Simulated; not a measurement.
# NbAl3 with a Al vacancy: spectral function in the small cell's zone, part 2 of 2

Wanted: the spectral function A(k,E) of NbAl3 with a Al vacancy along the parent's path.

DFT, PBEsol, plane-wave PAW, default files, scalar-relativistic.

So far. Step 2 (The host crystal): The run ends at a pressure of -0.98 GPa.

### 4. Effective bands

The supercell folds the bands of 8 small cells together. Projecting each state on the small cell's wave vectors undoes that and gives the initial-state part of what angle-resolved photoemission maps, without matrix elements.

File input.yaml:

```yaml
crystal:
  lattice:
    - [7.6679316908, 0.0, 0.0]
    - [0.0, 7.6679316908, 0.0]
    - [0.0, 0.0, 8.5849007074]
  atoms:
    - { symbol: Nb, position: [0.0015390656, 0.0, -0.0001543232] }
    - { symbol: Nb, position: [0.4984609344, 0.0, -0.0001543232] }
    - { symbol: Nb, position: [-0.0057884514, 0.5, 0.0048871553] }
    - { symbol: Nb, position: [0.25, 0.2442115486, 0.4951128447] }
    - { symbol: Nb, position: [0.5057884514, 0.5, 0.0048871553] }
    - { symbol: Nb, position: [0.75, 0.2515390656, 0.5001543232] }
    - { symbol: Nb, position: [0.25, 0.7557884514, 0.4951128447] }
    - { symbol: Nb, position: [0.75, 0.7484609344, 0.5001543232] }
    - { symbol: Al, position: [0.25, 0.0, 0.2472970871] }
    - { symbol: Al, position: [0.75, 0.0, 0.25] }
    - { symbol: Al, position: [0.25, 0.5, 0.25] }
    - { symbol: Al, position: [0.4886470186, 0.2613529814, 0.75] }
    - { symbol: Al, position: [0.75, 0.5, 0.2527029129] }
    - { symbol: Al, position: [0.0113529814, 0.2613529814, 0.75] }
    - { symbol: Al, position: [0.4886470186, 0.7386470186, 0.75] }
    - { symbol: Al, position: [0.0113529814, 0.7386470186, 0.75] }
    - { symbol: Al, position: [0.000414034, 0.250414034, 0.25] }
    - { symbol: Al, position: [0.499585966, 0.250414034, 0.25] }
    - { symbol: Al, position: [0.000414034, 0.749585966, 0.25] }
    - { symbol: Al, position: [0.499585966, 0.749585966, 0.25] }
    - { symbol: Al, position: [0.75, 0.5, 0.7505656061] }
    - { symbol: Al, position: [0.25, 0.0, 0.7494343939] }
    - { symbol: Al, position: [0.75, 0.0, 0.75] }
    - { symbol: Al, position: [-0.0021336967, 0.0, 0.5030913483] }
    - { symbol: Al, position: [0.5021336967, 0.0, 0.5030913483] }
    - { symbol: Al, position: [0.0077233619, 0.5, 0.5086747164] }
    - { symbol: Al, position: [0.25, 0.2577233619, -0.0086747164] }
    - { symbol: Al, position: [0.4922766381, 0.5, 0.5086747164] }
    - { symbol: Al, position: [0.75, 0.2478663033, -0.0030913483] }
    - { symbol: Al, position: [0.25, 0.7422766381, -0.0086747164] }
    - { symbol: Al, position: [0.75, 0.7521336967, -0.0030913483] }
kpoints:
  mp_grid: { grid: [4, 4, 4] }
scf:
  occupations: { method: fermi_dirac, width: 0.05 }
  n_extra_bands: 31
hamiltonian:
  xc: pbesol
  pseudopotentials: { kind: paw }
output:
  forces: true
  stress: true
  dos:
    projected:
      site_lists:
        Nb: [0, 1, 2, 3, 4, 5, 6, 7]
        Al: [8, 9, 10, 11, 12, 13, 14, 15, 16, 17, 18, 19, 20, 21, 22, 23, 24, 25, 26, 27, 28, 29, 30]
    de: 0.05
    e_range: [-30, 12]
    method: { smearing: { sigma: 0.1, scheme: gaussian } }
  eigenstates:
    kpoints:
      - [0.0, 0.0, 0.0]
      - [0.08333333, 0.08333333, 0.0]
      - [0.16666667, 0.16666667, 0.0]
      - [0.25, 0.25, 0.0]
      - [0.33333333, 0.33333333, 0.0]
      - [0.41666667, 0.41666667, 0.0]
      # [... 32 more points ...]
      - [-0.33287333, 0.0, 0.0]
      - [-0.199448, 0.0, 0.0]
    e_range: [-9.0, 4.0]
    unfold: { supercell_matrix: [[0, 2, 2], [2, 0, 2], [1, 1, 0]] }
```

Run with:

```
$ dft run input.yaml --threads 4 --pin off --max-ram 10240MiB --backend cpu --events-out ev --progress --plain --runs-dir out
```

Numbers of over 12 decimals in the logs are rounded to 6 here.

Log:

```text
[...]
Crystal: 31 atoms, lattice volume = 504.768 Å³
Basis set: ecut = 420 eV, 9833 PW (Γ), exchange–correlation on 108×108×120 points (8 copies of the dense FFT grid, shifted against one another)
Bands: 118, of which v1, the nominal top of the filled ones, is band 87 counted from 1 (86 counted from 0)
Symmetry: 8 space group operations
[...]
k-points: 18 of 64 (time reversal used)
[...]
SCF iter   1: F=—  HF=-48038.934346 eV  |F-HF|=—  |Δ(HF+E_count)|=         —  Δρ=3.41e-3  dr2=1.01e-1  ethr=1.77e-3  ⟨swp⟩=6.8  Hψ=9048  notcnv=0  defer=80
[...]
SCF iter   7: F=-48038.913451 eV  HF=-48038.913451 eV  |F-HF|=8.44e-9  |Δ(HF+E_count)|=   6.39e-8  Δρ=2.10e-6  dr2=3.49e-8  ethr=5.78e-11  ⟨swp⟩=12.9  Hψ=10015  notcnv=0
SCF 1 converged in 7 iterations: F = -48038.913451 eV  dr2 = 3.49e-8
[...]
NSCF: frozen V_eff on 40 k-points
SCF converged after 7 iterations
Free energy (F): -48038.913451 eV
[...]
Internal energy: -48038.795503 eV  (E = F + TS)
E sigma→0 (E₀):  -48038.854477 eV
Entropy (-TS):   -0.117948 eV (-3.805 meV/atom)
Fermi energy:    10.643610 eV
[...]
--- Forces (eV/Å), atoms counted from 1 ---
  atom   1  Nb     0.00715500     0.00000000     0.00588608
  atom   2  Nb    -0.00715500     0.00000000     0.00588608
  atom   3  Nb     0.00234464     0.00000000    -0.00081219
  atom   4  Nb     0.00000000     0.00234464     0.00081219
  atom   5  Nb    -0.00234464     0.00000000    -0.00081219
  atom   6  Nb    -0.00000000     0.00715500    -0.00588608
  atom   7  Nb     0.00000000    -0.00234464     0.00081219
  atom   8  Nb    -0.00000000    -0.00715500    -0.00588608
  atom   9  Al     0.00000000     0.00000000     0.01877376
  atom  10  Al     0.00000000     0.00000000    -0.00000000
  atom  11  Al     0.00000000     0.00000000    -0.00000000
  atom  12  Al    -0.00330463     0.00330463    -0.00000000
  atom  13  Al     0.00000000     0.00000000    -0.01877376
  atom  14  Al     0.00330463     0.00330463    -0.00000000
  atom  15  Al    -0.00330463    -0.00330463    -0.00000000
  atom  16  Al     0.00330463    -0.00330463    -0.00000000
  atom  17  Al     0.00293253     0.00293253     0.00000000
  atom  18  Al    -0.00293253     0.00293253     0.00000000
  atom  19  Al     0.00293253    -0.00293253     0.00000000
  atom  20  Al    -0.00293253    -0.00293253     0.00000000
  atom  21  Al    -0.00000000     0.00000000    -0.00553605
  atom  22  Al    -0.00000000     0.00000000     0.00553605
  atom  23  Al    -0.00000000     0.00000000     0.00000000
  atom  24  Al     0.00501496     0.00000000    -0.01135012
  atom  25  Al    -0.00501496     0.00000000    -0.01135012
  atom  26  Al    -0.00502759     0.00000000    -0.00452188
  atom  27  Al    -0.00000000    -0.00502759     0.00452188
  atom  28  Al     0.00502759     0.00000000    -0.00452188
  atom  29  Al     0.00000000     0.00501496     0.01135012
  atom  30  Al    -0.00000000     0.00502759     0.00452188
  atom  31  Al     0.00000000    -0.00501496     0.01135012
  max |Σ_I F_I| component: 1.74e-17 eV/Å
--- Stress (GPa, compression-positive) ---
       -2.905938      -0.000000      -0.000000
       -0.000000      -2.905938      -0.000000
       -0.000000      -0.000000       1.193441
  P = ⅓ Tr σ = -1.5395 GPa (-15.395 kbar)
--- Band table (eV; the first three rows and the last of 18) ---
  k-point 0: bands = [... 83 lower, 10.4363, 10.6261, 10.6261, 10.8697, 10.8697, 10.9678, 11.1193, 12.3753, ... 27 higher]
  k-point 1: bands = [... 83 lower, 10.5222, 10.6506, 10.6506, 10.9885, 11.0967, 11.2946, 11.2946, 12.2987, ... 27 higher]
  k-point 2: bands = [... 83 lower, 10.5800, 10.7257, 10.7257, 11.0310, 11.0512, 11.5505, 11.5505, 11.9081, ... 27 higher]
  k-point 17: bands = [... 83 lower, 9.7884, 9.9535, 10.1436, 10.1436, 10.2119, 12.1343, 12.1343, 12.2456, ... 27 higher]
```

Elapsed: 1.7 min, on 4 threads of AMD EPYC 7B13 (Zen 3), shared host; peak memory 2.8 GiB.

Numbers from this step:

```
pressure                                       : -1.539 GPa
zero of energy                                 : Fermi level
share of occupied states in no projected shell : 0.0092 of the occupied states in the window
DOS at the Fermi level                         : 14.94 states/eV/cell
```

A(k,E), total over k along the path and E. Zero: Fermi level.

Values in eV⁻¹, 12 rows by 16 columns, each cell a mean:
```
1.5 1.3 1.7 1.8 1.5 0.2 0.6 1.5 1.7 1.5 1.3 1.5 0.8 0.6 0.1 1.1
2.2 1.8 1.5 1.5 1.9 2.2 1.8 1.1 1.5 0.7 1.0 2.2 1.6 0.1 0.2 1.0
0.2 0.1 0.1 0.4 0.1 0.6 0.9 0.7 0.1 0.6 0.7 0.3 1.5 1.6 1.3 0.9
1.0 0.4 0.3 0.2 0.1 0.1 0.2 0.7 1.0 0.9 0.9 0.9 1.0 2.7 2.5 1.4
1.0 1.4 0.8 0.9 0.4 1.0 1.1 1.2 1.2 1.7 1.8 1.1 2.0 1.2 1.5 2.0
2.4 1.8 2.0 1.9 2.5 1.8 1.7 1.2 1.3 1.2 1.3 2.4 1.0 0.5 0.3 0.5
1.0 2.2 2.0 1.2 1.1 0.2 0.8 1.3 0.5 0.5 1.0 0.7 0.4 0.6 0.5 0.1
0.3 0.1 0.8 1.4 0.7 1.4 1.0 0.5 0.9 0.7 0.7 0.5 0.2 0.1 0.4 0.2
0.0 0.0 0.0 0.4 1.2 1.3 0.9 0.1 0.0 0.6 0.1 0.0 0.6 0.0 0.1 0.7
0.0 0.0 0.0 0.3 1.0 1.0 1.1 1.1 0.4 0.3 0.0 0.0 0.3 0.2 0.1 0.8
0.0 0.0 0.1 0.6 0.0 0.0 0.1 0.6 1.5 0.2 0.0 0.0 0.0 0.8 1.0 1.0
0.0 0.0 0.7 0.1 0.0 0.0 0.0 0.0 0.0 0.6 0.0 0.0 0.0 0.8 0.8 0.1
```
Columns: k along the path (Å⁻¹) from 0 to 4.63 (not evenly spaced); rows upwards: E (eV) from -8.7 to 3.36.

Peaks of A(k,E) at the labelled points: for each region the eleven nearest the zero at most, each over 6 % of that point's highest, less those above the energy where the solved bands run out; weight and spread sum the levels within three half widths or 0.3 eV, so near peaks share levels. Peaks of the spectral function, the first 40 of 65 rows:

```tsv
point	weight on	E (eV)	A (1/eV)	weight near the peak	rms spread of levels (eV)
Γ	total	-2.46	7.072	1.808	0.057
Γ	total	-2.38	7.126	1.808	0.057
Γ	total	-2.06	1.699	0.2	0.025
Γ	total	-1.74	6.775	1.819	0.121
Γ	total	-1.5	4.977	1.819	0.121
Γ	total	-0.02	0.488	0.071	0.12
Γ	total	0.32	6.284	1.003	0.014
Γ	total	1.9	4.848	1.962	0.131
Γ	total	2.14	7.724	2.505	0.157
Γ	total	2.32	5.027	1.853	0.094
Γ	total	2.78	6.725	1.103	0.044
X	total	-3.44	6.256	1.045	0.053
X	total	-3.24	0.899	1.045	0.053
X	total	-2.42	7.477	1.646	0.058
X	total	-2.06	2.7	1.126	0.223
X	total	-1.68	3.36	0.929	0.07
X	total	-0.36	0.567	0.1	0.064
X	total	1.82	7.17	1.615	0.041
X	total	2.14	2.704	1.021	0.119
X	total	3.08	4.245	1.603	0.094
X	total	3.2	5.256	2.646	0.155
X	total	3.32	3.782	2.646	0.155
P	total	-2.02	5.318	1.561	0.111
P	total	-1.78	1.708	1.416	0.181
P	total	-1.6	2.458	0.549	0.093
P	total	-1.28	2.766	0.628	0.142
P	total	-0.98	1.573	0.978	0.238
P	total	-0.74	2.356	0.571	0.119
P	total	0.9	5.118	0.809	0
P	total	1.28	0.708	0.207	0.052
P	total	1.38	1.192	0.207	0.052
P	total	1.84	6.624	1.963	0.091
P	total	2.02	6.066	1.966	0.091
N	total	-2.5	1.494	0.769	0.064
N	total	-2.04	0.647	1.142	0.063
N	total	-1.78	5.973	1.187	0.07
N	total	-1.28	0.413	0.411	0.083
N	total	-0.96	3.635	0.984	0.086
N	total	-0.74	1.465	0.991	0.091
N	total	-0.4	0.432	0.044	0.063
```

The DOS has structure finer than the step of the table below, so its rows give means over 1 eV, whole bins alone (the curve runs from -30.0 to 3.12 eV). Peaks (eV: height): total -3.9: 12.7, -1.5: 30.0, -0.9: 25.3, 1.8: 33.3; Al 3p -3.9: 5.76, -1.8: 13.0, -0.9: 9.43, 1.9: 8.31; Nb 4d -1.4: 15.0, -0.9: 14.2, 0.0: 11.1, 1.8: 21.3; Al 3s -7.0: 3.19, -6.3: 3.55, -4.5: 3.25, 2.8: 3.57; Nb 5s -9.1: 1.07, -8.3: 0.877, 1.8: 1.66, 2.9: 1.07.

* holds the states left over by the projection beside any projected weight of its own. DOS against E, zero at the Fermi level; means over each step; values in states/eV/cell:

```tsv
E (eV)	total	Al 3p	Nb 4d	Al 3s	Nb 5s	Nb 5p*
-11	0	0	0	0	0	0
-10	0.674	0.0861	0.00154	0.338	0.246	0.00285
-9	3.11	0.968	0.0359	1.34	0.731	0.0321
-8	5.00	2.18	0.196	1.94	0.602	0.0840
-7	7.16	3.41	0.669	2.48	0.478	0.135
-6	8.36	3.87	1.51	2.58	0.250	0.140
-5	8.53	3.80	1.86	2.38	0.372	0.125
-4	11.0	4.90	3.04	2.44	0.428	0.164
-3	12.8	6.09	4.28	1.78	0.388	0.216
-2	22.4	10.4	9.68	1.66	0.272	0.399
-1	22.6	8.69	12.3	0.999	0.221	0.437
0	10.6	2.51	7.57	0.251	0.0658	0.249
1	10.4	3.22	5.80	0.761	0.247	0.415
2	23.1	6.99	12.1	1.83	1.09	1.15
```

Sums over each group's atoms; a table of it gives point samples, which can step over narrow peaks. DOS of the group against E, zero at the Fermi level; values in states/eV:

```tsv
E (eV)	Al: Al 3p	Nb: Nb 4d	Al: Al 3s	Nb: Nb 5s
-12	0	0	0	0
-10	0.0131	3.3e-4	0.132	0.102
-8	2.56	0.216	2.28	0.652
-6	4.11	1.66	2.74	0.214
-4	5.21	3.16	2.65	0.391
-2	10.4	8.67	1.55	0.238
0	2.67	9.73	0.242	0.0363
2	7.48	14.3	1.59	1.30
```

This run's widths, added to any smearing of the DOS itself: Gaussian 0.3 eV, Lorentzian 0.2 eV plus 0.08 an eV of depth. Table of intensity by binding energy, zero at the Fermi level; values in % of the maximum within 13 eV:

```tsv
binding energy (eV)	21.2 eV	40.8 eV	1486.7 eV	8047.8 eV
0	44.8	43.0	42.2	35.3
2	72.0	73.9	75.7	86.6
4	25.7	29.1	36.8	76.6
6	13.3	17.0	25.5	67.3
8	3.66	6.59	14.1	56.4
10	0.844	1.55	3.93	18.8
12	-	0.438	0.781	2.80
14	-	0.244	0.391	1.23
16	-	0.161	0.245	0.719
18	-	0.115	0.170	0.476
20	-	0.0872	0.126	0.341
22	-	0.0684	0.0971	0.257
24	-	0.0552	0.0774	0.201
26	-	0.0455	0.0633	0.162
28	-	0.0382	0.0528	0.133
```

Maxima picked by a test of local sharpness, so broad peaks and shoulders can be missing; peaks within 0.45 eV of a curve's cut are left out. Valence peaks, by row:

```tsv
photon energy (eV)	binding energy (eV)	height (% of the maximum within 13 eV)	main shell	its share (%)
21.2	1.45	100	Nb 4d	98.52
21.2	0.95	96.74	Nb 4d	98.83
40.8	1.45	100	Nb 4d	90.71
40.8	0.95	95.22	Nb 4d	92.46
1487	6.1	25.55	Al 3s	50.34
1487	3.95	36.84	Nb 4d	58.73
1487	1.5	100	Nb 4d	86.98
8048	6.3	69.62	Al 3s	73.04
8048	4.3	78.63	Al 3s	64.2
8048	1.55	100	Nb 4d	56.77
```

Shapes are the site's partial DOS without matrix elements, which overweights lines from ligand s bands. The intensity by emission energy less the core level's binding energy, zero at the Fermi level; read off at these points; values in % of the unpolarised maximum:

```tsv
emission energy less the core level's binding energy (eV)	Nb L-beta2	Al K-beta	Al K-beta, E along x	Al K-beta, E along y	Al K-beta, E along z	Al L2,3
-29.0	0.214	0.0903	0.0895	0.0895	0.0917	0.0966
-28.0	0.232	0.0983	0.0974	0.0974	0.0998	0.106
-27.0	0.251	0.107	0.106	0.106	0.109	0.117
-26.0	0.273	0.118	0.117	0.117	0.120	0.129
-25.0	0.298	0.130	0.129	0.129	0.132	0.144
-24.0	0.327	0.144	0.143	0.143	0.146	0.161
-23.0	0.360	0.160	0.159	0.159	0.163	0.182
-22.0	0.398	0.180	0.178	0.178	0.183	0.207
-21.0	0.443	0.204	0.202	0.202	0.207	0.238
-20.0	0.497	0.232	0.230	0.230	0.236	0.277
-19.0	0.560	0.268	0.265	0.265	0.272	0.326
-18.0	0.638	0.312	0.310	0.310	0.317	0.390
-17.0	0.732	0.370	0.366	0.366	0.375	0.475
-16.0	0.850	0.445	0.442	0.442	0.452	0.592
-15.0	1.00	0.549	0.545	0.545	0.557	0.763
-14.0	1.20	0.698	0.693	0.693	0.707	1.03
-13.0	1.46	0.926	0.920	0.920	0.937	1.47
-12.0	1.84	1.31	1.31	1.31	1.33	2.34
-11.0	2.40	2.11	2.11	2.11	2.12	4.68
-10.0	3.32	4.54	4.55	4.55	4.51	17.6
-9.0	4.99	11.5	11.6	11.6	11.4	47.9
-8.0	8.10	21.4	21.6	21.6	20.9	70.5
-7.0	13.5	31.4	31.6	31.6	30.9	89.8
-6.0	20.6	37.2	35.5	35.5	40.7	96.1
-5.0	29.0	40.0	37.6	37.6	44.6	89.9
-4.0	40.9	49.0	48.0	48.0	51.0	93.3
-3.0	59.8	62.9	61.7	61.7	65.1	73.9
-2.0	88.5	93.3	94.1	94.1	91.7	64.6
-1.7	95.7	99.7	102	102	95.8	62.8
-1.3	99.9	93.4	94.7	94.7	90.8	51.5
-1.0	97.9	82.2	83.3	83.3	79.9	40.7
0.0	61.9	27.6	29.7	29.7	21.1	9.98
1.0	24.7	5.15	5.30	5.30	4.67	1.36
```

Shapes are the site's partial DOS without matrix elements, which overweights lines from ligand s bands. Emission peaks, by row:

```tsv
line	energy (eV)	height (%)
Nb L-beta2	-1.3	100
Al K-beta	-1.65	100
Al K-beta, E along x	-1.65	102
Al K-beta, E along y	-1.65	102
Al K-beta, E along z	-1.65	95.89
Al L2,3	-6.3	100
Al L2,3	-4.35	99.95
Al L2,3	-2.7	76.96
```

Recipe: projected DOS times atomic cross section and asymmetry factor (linear light, 0° from the polarisation), occupied states only, Fermi edge at 300 K, a Lorentzian width of 0.2 eV growing by 0.08 eV per eV of binding energy, and a resolution of 0.3 eV. Curves are cut 10 eV under the photon energy, above any shell that the free atom's threshold puts out of reach, or at the lower edge of the window: 11.2 eV at 21.2 eV, 30 eV at 40.8 eV, 30 eV at 1486.7 eV and 30 eV at 8047.8 eV. A star in tables and legends marks shells that hold the states left over by the projection (0.9 % of the filled ones), a stand-in for orbitals that the files don't project on. Matrix elements of the solid and inelastic losses aren't modelled, nor non-dipole terms, which matter above 3 keV.

Share of each shell in the spectrum's area (%), by photon energy:

```tsv
shell	21.2 eV	40.8 eV	1486.7 eV	8047.8 eV
Al 3s	2.8	7.9	23.4	52.6
Al 3p	0.8	8.9	4.4	1.4
Nb 5s	0.1	0.3	3.0	19.0
Nb 4d	96.1	82.9	68.7	26.0
```

States with weight above 0.08 nearest the zero at Γ of the zone, within the window kept, -9.0 to 3.4 eV (levels that the program groups as degenerate share a row):

```tsv
E (eV)	weight, total
-2.38	0.86
-2.06	0.20
-1.75	0.88
-1.72	0.17
-1.49	0.73
0.32	0.98
1.82	0.14
1.89	0.68
2.14	1.13
2.31	0.70
```

States with weight above 0.08 nearest the zero at X of the zone, within the window kept, -9.0 to 3.4 eV (levels that the program groups as degenerate share a row):

```tsv
E (eV)	weight, total
-2.43	0.95
-2.35	0.49
-2.06	0.37
-1.80	0.27
-1.73	0.24
-1.67	0.33
1.78	0.17
1.82	0.80
1.89	0.65
2.14	0.37
```

States with weight above 0.08 nearest the zero at P of the zone, within the window kept, -9.0 to 3.4 eV (levels that the program groups as degenerate share a row):

```tsv
E (eV)	weight, total
-2.01	0.50
-1.79	0.18
-1.60	0.34
-1.28	0.41
-0.98	0.21
-0.74	0.35
0.91	0.81
1.38	0.15
1.79	0.17
1.85	0.90
```

The largest force component on a free atom is 0.019 eV/Å, so the atoms are at rest for these settings too. At the Fermi level the DOS is 14.94 states/eV a cell, and on the broadened curves Nb 4d holds 75 % of the total there.

### 5. Results

- least gap of the main run, on its meshes and path: under 0.05 eV or none
- weight of the stored levels near the edges (6 eV each way at most) held by levels of under half a state: 54 %, in 27.3 levels a point
- strongest listed peak within 13 eV of the zero, at 1486.7 eV: 1.5 eV binding, mostly Nb 4d
- strongest listed peak within 13 eV of the zero, at 21.2 eV: 1.4 eV binding, mostly Nb 4d
- Nb 4d centre of the filled part: -2.13 eV (4.8 states an atom)

In words: In NbAl3 with a Al vacancy, 24 % of the unfolded weight of the stored levels near the edges (6 eV each way at most) lies in levels of weight 0.8 or more, which follow one band of the small cell, and 54 % in levels under 0.5 (counting the strongest levels, 40 or so a point); close or degenerate levels can share a band's weight without a visible splitting, and the cell has no clear gap on its mesh. At 21.2 eV the valence spectrum has its highest listed peaks within 10.8 eV at 0.9 eV (Nb 4d) and 1.4 eV (Nb 4d). At 1486.7 eV the valence spectrum has its highest listed peaks within 13 eV at 1.5 eV (Nb 4d), 4.0 eV (Nb 4d) and 6.1 eV (Al 3s). The shell named is the one with most of the intensity, cross sections included, not always the one with most states there. In the main run, from 1486.7 eV towards hard X-rays the Al 3s share grows by 29 points, as its cross section falls more slowly with photon energy than those of the shells it gains on. The structure comes from a computed Materials Project entry, not from a measurement. Point labels of the unfolded spectra are those of the small cell's ideal zone; band tables of other cells use their own zones, and a strained cell shifts the points a little. One cell of 31 atoms and one direction of each star were sampled; over many such cells the split levels would merge into broadened bands.

[Logs are printed without paths, hosts, clocks, repeated set-up lines and the standing remarks that a program may print on its own settings, such as how far it seeks lower states.]

[Hosts, paths, dates, database ids (printed as entryN), source tags and the programs' standing remarks are cut or masked in the printed files.]

[Maps of the electrostatic potential energy from the program leave out the sawtooth potential of an applied field or a dipole correction, so their vacuum need not be flat; work functions include it.]
